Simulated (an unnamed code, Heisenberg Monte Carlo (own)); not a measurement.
# From J_ij to an ordering temperature, by hand: hypothetical NaGdF3

The couplings of hypothetical NaGdF3 come from one DFT run. What ordering temperature do they give in mean field, and can the program's values be reproduced by hand?

Program: the unnamed code. Level of theory: PBEsol; plane-wave spin-polarised DFT, collinear, default PAW files, exchange couplings from one run's states. Results are calculated unless marked as measured.

In doubt: couplings from runs with rigid moments are approximate, which bears on exchange couplings and what follows from them.

**1. The starting structure**

The structure is cubic, space group Pm-3m (No. 221). Conventional cell: a = 4.555 Å, b = 4.555 Å, c = 4.555 Å, α = 90.00°, β = 90.00°, γ = 90.00°. Nearest to Na lie 12 F at 3.22 Å. Nearest to Gd lie 6 F at 2.28 Å. Nearest to F lie 2 Gd at 2.28 Å. Relaxed from a cell built as: invented: CsEuCl3 (Pm-3m) with Na for Cs, F for Cl, Gd for Eu. Farther neighbours and most contacts between anions are not listed.

Structure file:

```cif
data_structure
_symmetry_space_group_name_H-M 'Pm-3m'
_symmetry_Int_Tables_number 221
_cell_length_a 4.5548
_cell_length_b 4.5548
_cell_length_c 4.5548
_cell_angle_alpha 90.000
_cell_angle_beta 90.000
_cell_angle_gamma 90.000
_cell_volume 94.50
loop_
_atom_site_label
_atom_site_type_symbol
_atom_site_symmetry_multiplicity
_atom_site_Wyckoff_symbol
_atom_site_fract_x
_atom_site_fract_y
_atom_site_fract_z
_atom_site_occupancy
Na1 Na 1 a 0.00000 0.00000 0.00000 1
Gd1 Gd 1 b 0.50000 0.50000 0.50000 1
F1 F 3 c 0.50000 0.50000 0.00000 1
```

**2. What the run gave**

Contents of input.yaml:

```yaml
crystal:
  lattice:
    - [4.55483842, 0.0, 0.0]
    - [0.0, 4.55483842, 0.0]
    - [0.0, 0.0, 4.55483842]
  atoms:
    - { symbol: Na, position: [0.0, 0.0, 0.0] }
    - { symbol: Gd, position: [0.5, 0.5, 0.5], spin: 6.5 }
    - { symbol: F, position: [0.5, 0.5, 0.0] }
    - { symbol: F, position: [0.5, 0.0, 0.5] }
    - { symbol: F, position: [0.0, 0.5, 0.5] }
magnetization:
  spin_polarized: true
kpoints:
  mp_grid: { grid: [6, 6, 6] }
  band_path:
    path:
      - [0.0, 0.0, 0.0]
      - [0.0, 0.5, 0.0]
      - [0.5, 0.5, 0.0]
      - [0.0, 0.0, 0.0]
      - [0.5, 0.5, 0.5]
      - [0.0, 0.5, 0.0]
      - [0.5, 0.5, 0.5]
    npoints: 11
hamiltonian:
  xc: pbesol
scf:
  occupations: { method: fermi_dirac, width: 0.1 }
  lower_state_search: "off"
output:
  write_bands: true
  eigenstates:
    nscf_kmesh: { grid: [8, 8, 8] }
    top_band: c72
    exchange_couplings: { magnetic: [{ species: Gd }] }
checkpoint:
  read: ground.run
```

Command:

```
> dft run input.yaml --threads 2 --pin off --max-ram 5120MiB --backend cpu --events-out ev --progress --plain --runs-dir out
```

Numbers of over 12 decimals in the logs are rounded to 6 here.

The log of the run:

```text
[...]
k-point 0 ↑: bands = [... 20 lower, 3.3442, 3.3715, 3.3715, 3.3715, 3.6234, 3.6234, 3.6234, 6.0782, ... 5 higher]
  k-point 1 ↑: bands = [... 20 lower, 3.3434, 3.3502, 3.3502, 3.3712, 3.5157, 3.6109, 3.6109, 6.3934, ... 5 higher]
  k-point 2 ↑: bands = [... 20 lower, 3.3075, 3.3075, 3.3416, 3.3707, 3.3793, 3.5933, 3.5933, 7.2039, ... 5 higher]
  k-point 19 ↓: bands = [... 20 lower, 7.9040, 8.1278, 8.1278, 8.1278, 8.1509, 8.1509, 8.1509, 9.8363, ... 5 higher]
[key lines of the parts left out:]
SCF converged after 2 iterations
Magnetization: 6.7092 μB (27.3546 up, 20.6454 down)
Free energy (F): -13112.155768 eV
Fermi energy:    7.838503 eV
```

Run time: 2 min. Hardware: 2 threads of Arm Neoverse V2, shared host; peak memory 1.9 GiB; 4 min of CPU time.

This run about the ferromagnetic state, at constrained moments, gave the couplings below. The convention is E = −Σ J_ij e_i·e_j over ordered pairs of unit vectors, so every pair counts twice and J > 0 favours parallel moments. The Gd atoms that carry the moments see the same couplings, so one of them stands for all; s is +1 for neighbours whose moment is parallel in this state and −1 for opposed ones.

| distance (Å) | neighbours z | s | J (meV) |
| --- | --- | --- | --- |
| 4.55 | 6 | +1 | 0.252 |
| 6.44 | 12 | +1 | -0.00019 |

Shells beyond 6.44 Å are left out: from this cut on the running sum stays, over the next shells, within 2.5 % of the sum out to 10.2 Å, so closeness to the program's value is partly built in; the exercise shows the formula.

**3. Mean-field temperature**

In mean field each spin sees h = 2 J₀ m along its own direction, with J₀ = Σ z s J (the 2 comes from counting each pair twice). For classical unit spins m = coth x − 1/x with x = h/k_BT, which is x/3 for small x, so order sets in at k_BT = 2 J₀/3.

| distance (Å) | z × s × J | term (meV) | running J₀ (meV) | 2 J₀/3k_B (K) |
| --- | --- | --- | --- | --- |
| 4.55 | 6 × (+1) × (0.252) | 1.51 | 1.51 | 11.7 |
| 6.44 | 12 × (+1) × (-0.00019) | -0.00228 | 1.51 | 11.7 |

With k_B = 0.08617 meV/K: T = 2 × 1.510 / (3 × 0.08617) = 11.7 K. The program, summing all shells, gives 11.7 K.

**4. A magnon energy**

A small precession e_i ∝ exp(iq·R_i) about the ferromagnet obeys ħω(q) = (2g/μ)[J(0) − J(q)], without damping, with g = 2, μ = 6.682 the moment in Bohr magnetons that a rotation carries, and J(q) = Σ J cos(q·R). At the point R, q = (0.500, 0.500, 0.500) in fractions of the reciprocal vectors:

| distance (Å) | z | Σ cos(q·R) | (z − Σ cos) × J (meV) |
| --- | --- | --- | --- |
| 4.55 | 6 | -6.00 | 3.02 |
| 6.44 | 12 | 12.00 | 0 |

The sum is 3.02 meV, so ħω = 4 × 3.024 / 6.682 = 1.81 meV. The program's branch has 1.81 meV there.

**5. Long waves**

For small q, 1 − cos(q·R) ≈ (q·R)²/2, and the mean over directions gives q²R²/6. So ħω = D q² with D = (4/μ) Σ z J R²/6 = 3.12 meV Å² from the listed shells; the program's fit gives 2.91 meV Å². The weight R² lets far shells count more here than in J₀, so the short table is less accurate for D.

**6. A check against total energies**

The energy of a collinear order is −Σ z s J a spin, with the signs s of that order. Summed by program over every pair out to 10.2 Å, against the free energies of self-consistent runs at a smearing of 0.1 eV (meV a magnetic atom, above «ferro +»; q in fractions of the reciprocal vectors of the smallest cell):

| typed order | from the couplings | self-consistent | largest moment (μB) |
| --- | --- | --- | --- |
| antiferro q=(0,0,1/2) +− | 1.01 | 0.653 | 6.52 |
| antiferro q=(0,1/2,1/2) +− | 2.02 | 1.17 | 6.52 |
| antiferro q=(1/2,1/2,1/2) +− | 3.03 | 1.76 | 6.51 |

**7. Outcome**

- J₀ from the table: 1.51 meV
- mean-field temperature by hand: 11.7 K
- mean-field temperature of the program: 11.7 K
- magnon at R, by hand and by the program: 1.81 and 1.81 meV
- spin-wave stiffness, by hand and by the program: 3.12 and 2.91 meV Å²

The table gives J₀ = 1.51 meV and a mean-field temperature of 11.7 K, 0.22 % from the program's value. Summed by distance, the neighbours at 4.55 Å support the order most, with 1.51 meV. The couplings miss the energies of the other orders by up to 73 %; leaving out the last 1 Å of pairs moves the sums by up to 0.0139 meV. Fluctuations lower the estimate: 7.58 K by Tyablikov, 8.06 K by Monte Carlo (own code), smoothed heat-capacity peak and 8.82 K by its susceptibility peak, against 11.7 K in mean field.

Caveats: In sibling runs with other settings (the kind of rotation and strain; 1 of 7 at rigid moments) the mean-field temperature, where this order stays the lowest by its couplings, runs from 9.30 to 12.2 K. This exercise is set only for crystals whose listed pairs give the program's mean-field value within 4 %, so that agreement is no test of the method. Temperatures are for classical spins of fixed length. Couplings of f moments are uncertain: rigid ones can be several times the constrained ones, and both can miss. Leaving out the upper third of the empty bands moves the rigid couplings of this run by 15 % of the largest, so the sums are far from converged. The program's own search for lower states was off in the run that this rests on. Without a U the 4f levels lie too near the Fermi level, which distorts moments, couplings and any orbital moment. The 4f shell is half filled, so it carries no orbital moment to first order.

[Logs and program files are shortened in this print: banners, set-up blocks, solver, clock and traceback lines can be left out without a mark of their own.]

[Logs are printed without paths, hosts, clocks, repeated set-up lines and the standing remarks that a program may print on its own settings, such as how far it seeks lower states.]

[Hosts, paths, dates, database ids (printed as entryN), source tags and the programs' standing remarks are cut or masked in the printed files.]

[Where a cell is said to come from a database of computed structures, the database is the Materials Project.]
